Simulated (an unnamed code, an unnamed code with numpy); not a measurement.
# BAs: band edges against volume, part 4 of 4

Aim: follow the gap, extrema and masses of BAs with volume. The cell was relaxed beforehand at this level; its volume lies 2.0 % over that of the starting entry.

unnamed code; DFT PBE, scalar-relativistic, plane waves, PAW.

So far, gap (eV): step 5 (curvature at the band edges, V/V0 1.06) 1.26; step 8 (V/V0 1.03) 1.23; step 11 (V/V0 0.97) 1.17; step 14 (V/V0 0.94) 1.14; step 17 (V/V0 0.9) 1.09.

### Step 19. Band mesh and path, band mesh 18×18×18, V/V0 0.85 (continued)

Electronic bands along the path, in eV, zero at the Fermi level of the run; v1 is the highest filled band, c1 the lowest empty one:

```csv
point,v3,v2,v1,c1,c2,c3
Γ,-0.52,-0.52,-0.52,2.96,2.96,2.96
halfway,-4.69,-3.65,-3.65,1.09,4.21,7.70
X,-9.87,-5.22,-5.22,0.72,0.79,12.32
halfway,-9.74,-6.21,-5.04,0.93,2.31,11.45
U,-9.39,-7.46,-4.53,1.44,5.41,9.67
jump to K,-9.39,-7.46,-4.53,1.44,5.41,9.67
halfway,-6.02,-4.88,-1.80,4.01,4.76,5.86
Γ,-0.52,-0.52,-0.52,2.96,2.96,2.96
halfway,-5.94,-1.83,-1.83,3.32,4.47,4.47
L,-10.41,-2.59,-2.59,3.06,4.44,4.44
halfway,-9.77,-5.61,-4.08,3.62,4.72,7.79
W,-9.24,-6.92,-6.59,4.77,6.25,6.62
halfway,-9.61,-6.09,-5.98,2.33,2.60,10.28
X,-9.87,-5.22,-5.22,0.72,0.79,12.32
```

The electronic bands as a text plot (rows in eV, shown from -8.5 to 3.0 only):

```
    2.7 |++     ++          ++        ++                     +
    2.2 |  ++          +   +                                 +
    1.8 |    +    +                                           +
    1.3 |     ++   ++ +  ++                                    +
    0.8 |       ++   ++++                                       +
    0.3 |         +++
   -0.1 |
   -0.6 |*                         ******
   -1.1 | *                      **  *  ***
   -1.6 |                       *          *
   -2.1 |  **                      **       ***
   -2.5 |                     **         **    *****
   -3.0 |    *                     **             ***
   -3.5 |     **            **   **                 **
   -4.0 |                  *                          *
   -4.5 |       **       **      **        *         *
   -4.9 |     **  ***  **       *                      *
   -5.4 |            **                               * *      **
   -5.9 |                     ***           *                **
   -6.4 |       **     **                              * ****
   -6.8 |                   **                          * ***
   -7.3 |                ***  **             **          *
   -7.8 |         *
   -8.3 |                   **
         Γ           X  U|K            Γ         L        W     X
```

The path shows an indirect gap of 1.05 eV (valence top at Γ, conduction bottom between Γ and X). The least direct gap is 3.48 eV.

### Step 20. Curvature at the band edges, V/V0 0.85

File input.yaml:

```yaml
crystal:
  lattice:
    - [0.0, 2.2778431629, 2.2778431629]
    - [2.2778431629, 0.0, 2.2778431629]
    - [2.2778431629, 2.2778431629, 0.0]
  atoms:
    - { symbol: B, position: [0.0, 0.0, 0.0] }
    - { symbol: As, position: [0.75, 0.75, 0.75] }
kpoints:
  mp_grid: { grid: [10, 10, 10] }
hamiltonian:
  xc: pbe
scf:
  occupations: { method: gaussian, width: 0.01 }
  n_extra_bands: 8
output:
  eigenvalues: true
  eigenstates:
    kpoints:
      - [0.0, 0.406451065, 0.406451065]
      - [0.0, 0.409351305, 0.409351305]
      - [0.00290024, 0.406451065, 0.409351305]
      - [0.00290024, 0.409351305, 0.406451065]
      - [0.002050779, 0.408501845, 0.410552624]
      - [-0.002050779, 0.408501845, 0.406451065]
      - [0.002050779, 0.410552624, 0.408501845]
      - [-0.002050779, 0.406451065, 0.408501845]
      [... 98 more points cut here ...]
checkpoint:
  read: start.run
  write: ck
  compress: false
  write_wavefunctions: false
  write_every: 100000
```

Started as:

```sh
> dft run input.yaml --threads 4 --pin off --max-ram 8192MiB --backend cpu --events-out ev --progress --plain --runs-dir out
```

Numbers of over 12 decimals in the logs are rounded to 6 here.

What it wrote:

```text
[...]
Crystal: 2 atoms, lattice volume = 23.637 Å³
Basis set: ecut = 420 eV, 459 PW (Γ)
Bands: 17, of which v1, the nominal top of the filled ones, is band 9 counted from 1 (8 counted from 0)
Symmetry: 24 space group operations
[...]
k-points: 47 of 1000 (time reversal used)
[...]
--- Band table (eV; the first three rows and the last of 47) ---
  k-point 0: bands = [... 5 lower, -3.2380, 13.5474, 13.5474, 13.5474, 17.0251, 17.0251, 17.0251, 20.0877, ... 4 higher]
  k-point 1: bands = [... 5 lower, -3.0516, 12.0455, 13.1945, 13.1945, 17.4119, 17.4864, 17.4864, 20.6957, ... 4 higher]
  k-point 2: bands = [... 5 lower, -2.4990, 9.4387, 12.5367, 12.5367, 17.4561, 18.2806, 18.2806, 21.9151, ... 4 higher]
  k-point 46: bands = [... 5 lower, 1.9368, 4.7341, 7.3081, 7.5819, 18.1447, 18.8282, 22.2451, 22.2547, ... 4 higher]
[key lines of the parts left out:]
SCF converged after 2 iterations
Free energy (F): -5011.767493 eV
Fermi energy:    14.062679 eV
```

It took 1 s on 4 threads of Arm Neoverse V2, shared host; peak memory 0.28 GiB.

Principal masses from central differences at 0.008 and 0.03 1/Å; none where several bands meet, where no mass tensor could be fitted or where the gap at the point is too small for a parabola. Band extrema:

```csv
band,point,k1,k2,k3,valleys in the zone,degeneracy,E - E_VBM (eV),direct gap there (eV),m1 (m_e),m2 (m_e),m3 (m_e),DOS mass of one valley (m_e),conductivity mass (m_e),non-parabolicity (1/eV)
conduction,Γ-X 0.81,0,0.4065,0.4065,6,1,1.03,5.505,0.209,0.209,1.12,0.366,0.287,-
valence,Γ,0,0,0,1,3,0,3.478,-,-,-,-,-,-
```

At V/V0 = 0.85 the gap is 1.03 eV, from Γ to Γ–X at 0.81, against 1.09 eV (Γ to Γ–X at 0.81) at 0.9.

### Step 21. The series

This step: DFT PBE, scalar-relativistic, plane waves, PAW (unnamed code with numpy post-processing).

Series, by row:

```csv
V/V0,pressure (GPa),gap (eV),VBM,CBM,electron conductivity mass (m_e),hole conductivity mass (m_e)
1.06,-6.78,1.259,Γ,Γ-X 0.79,0.298,0.335
1.03,-3.65,1.233,Γ,Γ-X 0.79,0.297,0.313
0.97,4.26,1.174,Γ,Γ-X 0.80,0.293,0.302
0.94,9.23,1.141,Γ,Γ-X 0.80,0.291,0.298
0.9,17.18,1.094,Γ,Γ-X 0.81,0.289,0.299
0.85,29.72,1.03,Γ,Γ-X 0.81,0.287,0.3
```

Gap against pressure:

```csv
pressure (GPa),gap (eV)
-6.8,1.26
-3.6,1.23
4.3,1.17
9.2,1.14
17.2,1.09
29.7,1.03
```

### Step 22. Summary of results

```yaml
v_v0_first_and_last: 1.06 and 0.85
pressure_gpa_first_and_last: -6.78 and 29.72
gap_ev_first_and_last: 1.259 and 1.030
cbm_first_and_last: Γ-X 0.79 and Γ-X 0.81
electron_conductivity_mass_m_e_first_and_last: 0.298 and 0.287
hole_conductivity_mass_m_e_first_and_last: 0.335 and 0.3
```

A parabola through the 4 points from -6.8 to 9.2 GPa with the conduction minimum at Γ–X gives a gap of 1.20 eV and a slope of -8 meV/GPa at zero pressure. The gap narrows with pressure over the whole range. A real crystal may change phase within this range. Semilocal functionals usually give gaps that are too small, and light masses that are too light along with them. Spin–orbit coupling is left out, which can shift and split bands of the heavier elements.

Comparison with the measured values:

| quantity | measured | PBE |
| --- | --- | --- |
| lattice constant a (Å) | 4.7741 | 4.809 (+0.7 %) |

Measured values from arxiv:1906.04101 (2019).

Verdict: The lattice constant a is off by +0.7 %: fair agreement. The grades are ours: good and fair within 0.7 and 1.5 % for the lattice constant a. For lattice constants the calculation has a static lattice, without zero-point motion or thermal expansion (measured at up to 100 K). As a rule both would widen the computed cell, so the excess over experiment is if anything larger than shown.

[Launcher and loader lines and one remark on files are left out of these logs.]

[Logs are printed without paths, hosts, clocks, repeated set-up lines and the standing remarks that a program may print on its own settings, such as how far it seeks lower states.]

[Hosts, paths, dates, database ids (printed as entryN), source tags and the programs' standing remarks are cut or masked in the printed files.]
